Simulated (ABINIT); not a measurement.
# Beyond one shot: BiTeI (P3m1), part 3 of 3

How far does self-consistency move the gap of BiTeI (P3m1)?

ABINIT 10.8.3; LDA and many-body steps on it, plane waves. Known limits of the many-body steps: not at the basis limit; no spin-orbit coupling; coarse k mesh.

So far. Step 11 (QSGW, cycle 3): Against the cycle before, the gap moves by +0.005 eV.

**14. QSGW, cycle 4**

This step: QSGW on LDA, plane waves, norm-conserving pseudopotentials.

The input, run.abi:

```
acell 3*1.0 Angstrom
rprim 
  4.339000001720 -0.000000000399 0.000000000000
  -2.169500000514 3.757684228710 0.000000000000
  0.000000000000 0.000000000000 6.854000000000
ntypat 3
znucl 83 52 53
natom 3
typat 1 2 3
xred 
  -0.000000000000 -0.000000000000 0.921045105949
  0.666666666667 0.333333333333 0.674954292903
  0.333333333333 0.666666666667 0.223300591148
pp_dirpath "pseudos"
pseudos "Bi.upf, Te.upf, I.upf"
ecut 39
ngkpt 3 3 2
nshiftk 1
shiftk 0 0 0
kptopt 1
chksymbreak 0
istwfk *1
occopt 1
irdwfk 1
optdriver 4
nband 116
gwcalctyp 28
ecutsigx 39
symsigma 0
nkptgw 6
kptgw 
  0.0000000000 0.0000000000 0.0000000000
  0.3333333333 0.0000000000 0.0000000000
  0.3333333333 0.3333333333 0.0000000000
  0.0000000000 0.0000000000 0.5000000000
  0.3333333333 0.0000000000 0.5000000000
  0.3333333333 0.3333333333 0.5000000000
bdgw 
  24 38
  24 38
  24 38
  24 38
  24 38
  24 38
ecuteps 4
irdscr 1
ppmodel 1
irdqps 1
rhoqpmix 0.3
indata_prefix "in"
outdata_prefix "out"
tmpdata_prefix "tmp"
```

Launch:

```
> OMP_NUM_THREADS=1 mpirun -n 8 abinit run.abi > log
```

Numbers of over 12 decimals in the logs are rounded to 6 here.

The log of the run:

```text
.Version 10.8.3 of ABINIT. v10.8.2 released Aug 2026.

 Symmetries : space group P3 m 1 (#156); Bravais hP (primitive hexag.)
[... echo of the input left out ...]
== DATASET  1 ==================================================================
-   mpi_nproc: 8, omp_nthreads: 1 (-1 if OMP is not activated)

--- !DatasetInfo
iteration_state: {dtset: 1, }
dimensions: {natom: 3, nkpt: 6, mband: 116, nsppol: 1, nspinor: 1, nspden: 1, mpw: 8832, }
cutoff_energies: {ecut:  39.0, pawecutdg:  -1.0, }
[...]
.  kptgw no:  4; Maximum DeltaE = (   0.019   0.000) for band index:  2
.  kptgw no:  5; Maximum DeltaE = (  -0.027  -0.000) for band index:  5
.  kptgw no:  6; Maximum DeltaE = (   0.002   0.000) for band index:  2

== END DATASET(S) ==============================================================
================================================================================

 -outvars: echo values of variables after computation  --------
           etotal      0.0000000000E+00
            nband         116
             nkpt           6
          spgroup         156
 [... the other variables as echoed above ...]

 Calculation completed.
```

Run time: 2.3 min. Hardware: 8 MPI ranks of Arm Neoverse N1, shared host; peak memory 3.3 GiB.

This step gave:

| Quantity | Value |
| --- | --- |
| quasiparticle gap on the mesh | 1.832 eV |
| gap of the density functional on the mesh | 1.113 eV |
| k of the valence top | 0, 0, 0.5 |
| k of the conduction bottom | 0, 0, 0.5 |
| least direct quasiparticle gap on the computed points | 1.832 eV |

Against the cycle before, the gap moves by −0.030 eV.

**15. Screening, 3×3×2 mesh, 116 bands, screening to 108.8 eV**

This step: RPA screening on LDA, plane waves, norm-conserving pseudopotentials.

The input, run.abi:

```
acell 3*1.0 Angstrom
rprim 
  4.339000001720 -0.000000000399 0.000000000000
  -2.169500000514 3.757684228710 0.000000000000
  0.000000000000 0.000000000000 6.854000000000
ntypat 3
znucl 83 52 53
natom 3
typat 1 2 3
xred 
  -0.000000000000 -0.000000000000 0.921045105949
  0.666666666667 0.333333333333 0.674954292903
  0.333333333333 0.666666666667 0.223300591148
pp_dirpath "pseudos"
pseudos "Bi.upf, Te.upf, I.upf"
ecut 39
ngkpt 3 3 2
nshiftk 1
shiftk 0 0 0
kptopt 1
chksymbreak 0
istwfk *1
occopt 1
irdwfk 1
optdriver 3
nband 116
ecuteps 4
inclvkb 2
awtr 1
symchi 1
gwcalctyp 28
mbpt_sciss 0.796 eV
nqptdm 1
qptdm 
  0 0 0
indata_prefix "in"
outdata_prefix "out"
tmpdata_prefix "tmp"
```

The log of the run:

```text
.Version 10.8.3 of ABINIT. v10.8.2 released Aug 2026.

 Symmetries : space group P3 m 1 (#156); Bravais hP (primitive hexag.)
[... echo of the input left out ...]
== DATASET  1 ==================================================================
-   mpi_nproc: 8, omp_nthreads: 1 (-1 if OMP is not activated)

--- !DatasetInfo
iteration_state: {dtset: 1, }
dimensions: {natom: 3, nkpt: 6, mband: 116, nsppol: 1, nspinor: 1, nspden: 1, mpw: 8832, }
cutoff_energies: {ecut:  39.0, pawecutdg:  -1.0, }
[...]
[... chi0 elements left out ...]
 For q-point:  0.000010 0.000020 0.000030
  dielectric constant =  12.3967
  dielectric constant without local fields =  14.6876

  Average fulfillment of the sum rule on Im[epsilon] for q-point    1 :     51.33  [%]
[... wings left out ...]
== END DATASET(S) ==============================================================
================================================================================

 -outvars: echo values of variables after computation  --------
           etotal      0.0000000000E+00
            nband         116
             nkpt           6
          spgroup         156
 [... the other variables as echoed above ...]

 Calculation completed.
```

Run time: 25 s. Hardware: 8 MPI ranks; peak memory 2.1 GiB; 3.3 min of CPU time.

This step gave:

```yaml
eps_infinity_with_local_fields_on_this_mesh_along_the_program_s_q_direction: 12.40
the_same_without_local_fields: 14.69
plasma_frequency: 28.10 eV
plane_waves_in_the_screening_matrix: 299
```

This screening uses the functional's bands under a rigid shift, the mean opening of the cycle before.

**16. Screening, 3×3×2 mesh, 116 bands, screening to 108.8 eV**

This step: RPA screening on LDA from quasiparticle energies and orbitals, plane waves, norm-conserving pseudopotentials.

Changes to run.abi since step 15:

```diff
@@ -30,7 +30,11 @@
 symchi 1
+irdqps 1
 gwcalctyp 28
-mbpt_sciss 0.796 eV
-nqptdm 1
+nqptdm 5
 qptdm 
-  0 0 0
+  0.3333333333 0.0000000000 0.0000000000
+  0.3333333333 0.3333333333 0.0000000000
+  0.0000000000 0.0000000000 0.5000000000
+  0.3333333333 0.0000000000 0.5000000000
+  0.3333333333 0.3333333333 0.5000000000
 indata_prefix "in"
```

The input, mrgscr.stdin:

```
2
merged
q0_SCR
out_SCR
1
```

Launch:

```
> OMP_NUM_THREADS=1 mpirun -n 8 abinit run.abi > log; mrgscr < mrgscr.stdin
```

The log of the run:

```text
.Version 10.8.3 of ABINIT. v10.8.2 released Aug 2026.

 Symmetries : space group P3 m 1 (#156); Bravais hP (primitive hexag.)
[... echo of the input left out ...]
== DATASET  1 ==================================================================
-   mpi_nproc: 8, omp_nthreads: 1 (-1 if OMP is not activated)

--- !DatasetInfo
iteration_state: {dtset: 1, }
dimensions: {natom: 3, nkpt: 6, mband: 116, nsppol: 1, nspinor: 1, nspden: 1, mpw: 8832, }
cutoff_energies: {ecut:  39.0, pawecutdg:  -1.0, }
[...]
q-point number  1        q = ( 0.333333, 0.000000, 0.000000) [r.l.u.]
--------------------------------------------------------------------------------
[... chi0 elements left out ...]
  Average fulfillment of the sum rule on Im[epsilon] for q-point    2 :     56.26  [%]

--------------------------------------------------------------------------------
  q-point number  2        q = ( 0.333333, 0.333333, 0.000000) [r.l.u.]
--------------------------------------------------------------------------------
[... chi0 elements left out ...]
  Average fulfillment of the sum rule on Im[epsilon] for q-point    3 :     53.00  [%]

 [... 3 further q-points ...]
```

Wall time 43 s (8 MPI ranks); peak memory 2 GiB; 5.7 min of CPU time.

Numbers from this step:

```
plasma frequency                    : 28.10 eV
plane waves in the screening matrix : 299
```

This screening reads the quasiparticle levels of the cycle before.

**17. QSGW, cycle 5**

This step: QSGW on LDA, plane waves, norm-conserving pseudopotentials.

Changes to run.abi since step 16:

```diff
@@ -24,12 +24,10 @@
 irdwfk 1
-optdriver 3
+optdriver 4
 nband 116
-ecuteps 4
-inclvkb 2
-awtr 1
-symchi 1
-irdqps 1
 gwcalctyp 28
-nqptdm 5
-qptdm 
+ecutsigx 39
+symsigma 0
+nkptgw 6
+kptgw 
+  0.0000000000 0.0000000000 0.0000000000
   0.3333333333 0.0000000000 0.0000000000
@@ -39,2 +37,14 @@
   0.3333333333 0.3333333333 0.5000000000
+bdgw 
+  24 38
+  24 38
+  24 38
+  24 38
+  24 38
+  24 38
+ecuteps 4
+irdscr 1
+ppmodel 1
+irdqps 1
+rhoqpmix 0.3
 indata_prefix "in"
```

Launch:

```
> OMP_NUM_THREADS=1 mpirun -n 8 abinit run.abi > log
```

The log of the run:

```text
.Version 10.8.3 of ABINIT. v10.8.2 released Aug 2026.

 Symmetries : space group P3 m 1 (#156); Bravais hP (primitive hexag.)
[... echo of the input left out ...]
== DATASET  1 ==================================================================
-   mpi_nproc: 8, omp_nthreads: 1 (-1 if OMP is not activated)

--- !DatasetInfo
iteration_state: {dtset: 1, }
dimensions: {natom: 3, nkpt: 6, mband: 116, nsppol: 1, nspinor: 1, nspden: 1, mpw: 8832, }
cutoff_energies: {ecut:  39.0, pawecutdg:  -1.0, }
[...]
.  kptgw no:  4; Maximum DeltaE = (   0.016   0.000) for band index:  1
.  kptgw no:  5; Maximum DeltaE = (   0.011   0.000) for band index:  1
.  kptgw no:  6; Maximum DeltaE = (  -0.010   0.000) for band index:  3

== END DATASET(S) ==============================================================
================================================================================

 -outvars: echo values of variables after computation  --------
           etotal      0.0000000000E+00
            nband         116
             nkpt           6
          spgroup         156
 [... the other variables as echoed above ...]

 Calculation completed.
```

Run time: 2.2 min. Hardware: 8 MPI ranks; peak memory 3.3 GiB; 18 min of CPU time.

This step gave:

- quasiparticle gap on the mesh: 1.810 eV
- gap of the density functional on the mesh: 1.113 eV
- k of the valence top: 0, 0, 0.5
- k of the conduction bottom: 0, 0, 0.5
- least direct quasiparticle gap on the computed points: 1.810 eV

Against the cycle before, the gap moves by −0.022 eV.

**18. Screening, 3×3×2 mesh, 116 bands, screening to 108.8 eV**

This step: RPA screening on LDA, plane waves, norm-conserving pseudopotentials.

The input, run.abi:

```
acell 3*1.0 Angstrom
rprim 
  4.339000001720 -0.000000000399 0.000000000000
  -2.169500000514 3.757684228710 0.000000000000
  0.000000000000 0.000000000000 6.854000000000
ntypat 3
znucl 83 52 53
natom 3
typat 1 2 3
xred 
  -0.000000000000 -0.000000000000 0.921045105949
  0.666666666667 0.333333333333 0.674954292903
  0.333333333333 0.666666666667 0.223300591148
pp_dirpath "pseudos"
pseudos "Bi.upf, Te.upf, I.upf"
ecut 39
ngkpt 3 3 2
nshiftk 1
shiftk 0 0 0
kptopt 1
chksymbreak 0
istwfk *1
occopt 1
irdwfk 1
optdriver 3
nband 116
ecuteps 4
inclvkb 2
awtr 1
symchi 1
gwcalctyp 28
mbpt_sciss 0.782 eV
nqptdm 1
qptdm 
  0 0 0
indata_prefix "in"
outdata_prefix "out"
tmpdata_prefix "tmp"
```

The log of the run:

```text
.Version 10.8.3 of ABINIT. v10.8.2 released Aug 2026.

 Symmetries : space group P3 m 1 (#156); Bravais hP (primitive hexag.)
[... echo of the input left out ...]
== DATASET  1 ==================================================================
-   mpi_nproc: 8, omp_nthreads: 1 (-1 if OMP is not activated)

--- !DatasetInfo
iteration_state: {dtset: 1, }
dimensions: {natom: 3, nkpt: 6, mband: 116, nsppol: 1, nspinor: 1, nspden: 1, mpw: 8832, }
cutoff_energies: {ecut:  39.0, pawecutdg:  -1.0, }
[...]
[... chi0 elements left out ...]
 For q-point:  0.000010 0.000020 0.000030
  dielectric constant =  12.4396
  dielectric constant without local fields =  14.7426

  Average fulfillment of the sum rule on Im[epsilon] for q-point    1 :     51.30  [%]
[... wings left out ...]
== END DATASET(S) ==============================================================
================================================================================

 -outvars: echo values of variables after computation  --------
           etotal      0.0000000000E+00
            nband         116
             nkpt           6
          spgroup         156
 [... the other variables as echoed above ...]

 Calculation completed.
```

Run time: 24 s. Hardware: 8 MPI ranks; peak memory 2.1 GiB; 3.2 min of CPU time.

Numbers from this step:

| Item | Value |
| --- | --- |
| ε∞ with local fields, on this mesh, along the program's q direction | 12.44 |
| the same without local fields | 14.74 |
| plasma frequency | 28.10 eV |
| plane waves in the screening matrix | 299 |

This screening uses the functional's bands under a rigid shift, the mean opening of the cycle before.

**19. Screening, 3×3×2 mesh, 116 bands, screening to 108.8 eV**

This step: RPA screening on LDA from quasiparticle energies and orbitals, plane waves, norm-conserving pseudopotentials.

Changes to run.abi since step 18:

```diff
@@ -30,7 +30,11 @@
 symchi 1
+irdqps 1
 gwcalctyp 28
-mbpt_sciss 0.782 eV
-nqptdm 1
+nqptdm 5
 qptdm 
-  0 0 0
+  0.3333333333 0.0000000000 0.0000000000
+  0.3333333333 0.3333333333 0.0000000000
+  0.0000000000 0.0000000000 0.5000000000
+  0.3333333333 0.0000000000 0.5000000000
+  0.3333333333 0.3333333333 0.5000000000
 indata_prefix "in"
```

mrgscr.stdin is that of step 16.

Launch:

```
> OMP_NUM_THREADS=1 mpirun -n 8 abinit run.abi > log; mrgscr < mrgscr.stdin
```

The log of the run:

```text
.Version 10.8.3 of ABINIT. v10.8.2 released Aug 2026.

 Symmetries : space group P3 m 1 (#156); Bravais hP (primitive hexag.)
[... echo of the input left out ...]
== DATASET  1 ==================================================================
-   mpi_nproc: 8, omp_nthreads: 1 (-1 if OMP is not activated)

--- !DatasetInfo
iteration_state: {dtset: 1, }
dimensions: {natom: 3, nkpt: 6, mband: 116, nsppol: 1, nspinor: 1, nspden: 1, mpw: 8832, }
cutoff_energies: {ecut:  39.0, pawecutdg:  -1.0, }
[...]
q-point number  1        q = ( 0.333333, 0.000000, 0.000000) [r.l.u.]
--------------------------------------------------------------------------------
[... chi0 elements left out ...]
  Average fulfillment of the sum rule on Im[epsilon] for q-point    2 :     56.23  [%]

--------------------------------------------------------------------------------
  q-point number  2        q = ( 0.333333, 0.333333, 0.000000) [r.l.u.]
--------------------------------------------------------------------------------
[... chi0 elements left out ...]
  Average fulfillment of the sum rule on Im[epsilon] for q-point    3 :     52.97  [%]

 [... 3 further q-points ...]
```

The job ended after 42 s (8 MPI ranks; peak memory 2 GiB).

This step gave:

```
plasma frequency                    : 28.10 eV
plane waves in the screening matrix : 299
```

This screening reads the quasiparticle levels of the cycle before.

**20. QSGW, cycle 6**

This step: QSGW on LDA, plane waves, norm-conserving pseudopotentials.

Changes to run.abi since step 19:

```diff
@@ -24,12 +24,10 @@
 irdwfk 1
-optdriver 3
+optdriver 4
 nband 116
-ecuteps 4
-inclvkb 2
-awtr 1
-symchi 1
-irdqps 1
 gwcalctyp 28
-nqptdm 5
-qptdm 
+ecutsigx 39
+symsigma 0
+nkptgw 6
+kptgw 
+  0.0000000000 0.0000000000 0.0000000000
   0.3333333333 0.0000000000 0.0000000000
@@ -39,2 +37,14 @@
   0.3333333333 0.3333333333 0.5000000000
+bdgw 
+  24 38
+  24 38
+  24 38
+  24 38
+  24 38
+  24 38
+ecuteps 4
+irdscr 1
+ppmodel 1
+irdqps 1
+rhoqpmix 0.3
 indata_prefix "in"
```

Launch:

```
> OMP_NUM_THREADS=1 mpirun -n 8 abinit run.abi > log
```

The log of the run:

```text
.Version 10.8.3 of ABINIT. v10.8.2 released Aug 2026.

 Symmetries : space group P3 m 1 (#156); Bravais hP (primitive hexag.)
[... echo of the input left out ...]
== DATASET  1 ==================================================================
-   mpi_nproc: 8, omp_nthreads: 1 (-1 if OMP is not activated)

--- !DatasetInfo
iteration_state: {dtset: 1, }
dimensions: {natom: 3, nkpt: 6, mband: 116, nsppol: 1, nspinor: 1, nspden: 1, mpw: 8832, }
cutoff_energies: {ecut:  39.0, pawecutdg:  -1.0, }
[...]
.  kptgw no:  4; Maximum DeltaE = (   0.004  -0.000) for band index:  2
.  kptgw no:  5; Maximum DeltaE = (  -0.001   0.000) for band index:  2
.  kptgw no:  6; Maximum DeltaE = (   0.005  -0.000) for band index:  2

== END DATASET(S) ==============================================================
================================================================================

 -outvars: echo values of variables after computation  --------
           etotal      0.0000000000E+00
            nband         116
             nkpt           6
          spgroup         156
 [... the other variables as echoed above ...]

 Calculation completed.
```

Run time: 2.3 min. Hardware: 8 MPI ranks; peak memory 3.3 GiB; 18 min of CPU time.

This step gave:

| Quantity | Value |
| --- | --- |
| quasiparticle gap on the mesh | 1.804 eV |
| gap of the density functional on the mesh | 1.113 eV |
| k of the valence top | 0, 0, 0.5 |
| k of the conduction bottom | 0, 0, 0.5 |
| least direct quasiparticle gap on the computed points | 1.804 eV |

Against the cycle before, the gap moves by −0.006 eV.

**21. The runs together**

Times are wall times on 8 MPI ranks of Arm Neoverse N1, shared host, good to a factor of about two. A run's time includes the screening step that it read.

| run | mesh | bands | screening cutoff (eV) | DFT gap (eV) | gap on the mesh (eV) | direct (eV) | ε∞ used | time |
| --- | --- | --- | --- | --- | --- | --- | --- | --- |
| G0W0 | 3×3×2 | 116 | 108.8 | 1.113 | 1.587 | 1.587 | 15.63 | 91 s |
| QSGW, cycle 1 | 3×3×2 | 116 | 108.8 | 1.113 | 1.740 | 1.740 | 15.63 | 3.9 min |
| QSGW, cycle 2 | 3×3×2 | 116 | 108.8 | 1.113 | 1.857 | 1.857 | 12.39 | 3.8 min |
| QSGW, cycle 3 | 3×3×2 | 116 | 108.8 | 1.113 | 1.862 | 1.862 | 12.19 | 3 min |
| QSGW, cycle 4 | 3×3×2 | 116 | 108.8 | 1.113 | 1.832 | 1.832 | 12.28 | 3.5 min |
| QSGW, cycle 5 | 3×3×2 | 116 | 108.8 | 1.113 | 1.810 | 1.810 | 12.40 | 3.3 min |
| QSGW, cycle 6 | 3×3×2 | 116 | 108.8 | 1.113 | 1.804 | 1.804 | 12.44 | 3.4 min |

**22. Outcome**

```
G0W0          : 1.587 eV
QSGW, cycle 1 : 1.740 eV
QSGW, cycle 2 : 1.857 eV
QSGW, cycle 3 : 1.862 eV
QSGW, cycle 4 : 1.832 eV
QSGW, cycle 5 : 1.810 eV
QSGW, cycle 6 : 1.804 eV
known limits  : not at the basis limit; no spin-orbit coupling; coarse k mesh
```

Only the bands that the input lists are updated; the others, empty or deep, keep the functional's energies or take a rigid shift. QSGW ends at 1.80 eV, +0.22 eV from G0W0, after 6 cycles that took 20 min beside the first screening; the last moved the gap by 0.006 eV. Against experiment, by QSGW, cycle 6: the gap of 1.80 eV lies +1.42 eV from the measured 0.38 eV (optical, 2012). An exciton line or allowed optical edge lies below the quasiparticle gap by the binding energy; a forbidden edge can push the onset above it. These are gaps on the mesh, at modest bands and cutoff. The calculation has static nuclei and no excitons; a measured gap holds zero-point and thermal motion, which mostly lowers it. Bands and cutoff are finite, so the gap is not at the basis limit. The miss can reach some tenths of an eV and take either sign; the mesh is an error of its own. The 3×3×2 mesh is coarse for this cell, which bears on the long-range parts of exchange and screening. Where an edge is built on 6p states of lead, bismuth or thallium, scalar-relativistic gaps usually stand too wide, by a few tenths to over one eV. In the updated screening the q = 0 part is built from Kohn-Sham bands under a rigid shift, the other q from the quasiparticle levels. The many-body steps are scalar-relativistic: spin-orbit coupling is not in them.

[Paths, hosts, dates, memory and timing lines, banners, echoed tables and standing remarks are left out of the program output.]

[Logs are printed without paths, hosts, clocks, repeated set-up lines and the standing remarks that a program may print on its own settings, such as how far it seeks lower states.]

[Runs of the session that timed out or met a known fault of the program may be left out.]

[Hosts, paths, dates, database ids (printed as entryN), source tags and the programs' standing remarks are cut or masked in the printed files.]

[G0W0 gaps are taken among the corrected bands and points alone; a level outside them can change the order at an edge.]

[Where the unnamed code stands beside ABINIT at settings called matched, ABINIT's density can come from a denser mesh and the files from another edition; pairs whose starting gaps differed by over 0.03 eV were left out, so agreement reads better than it is.]
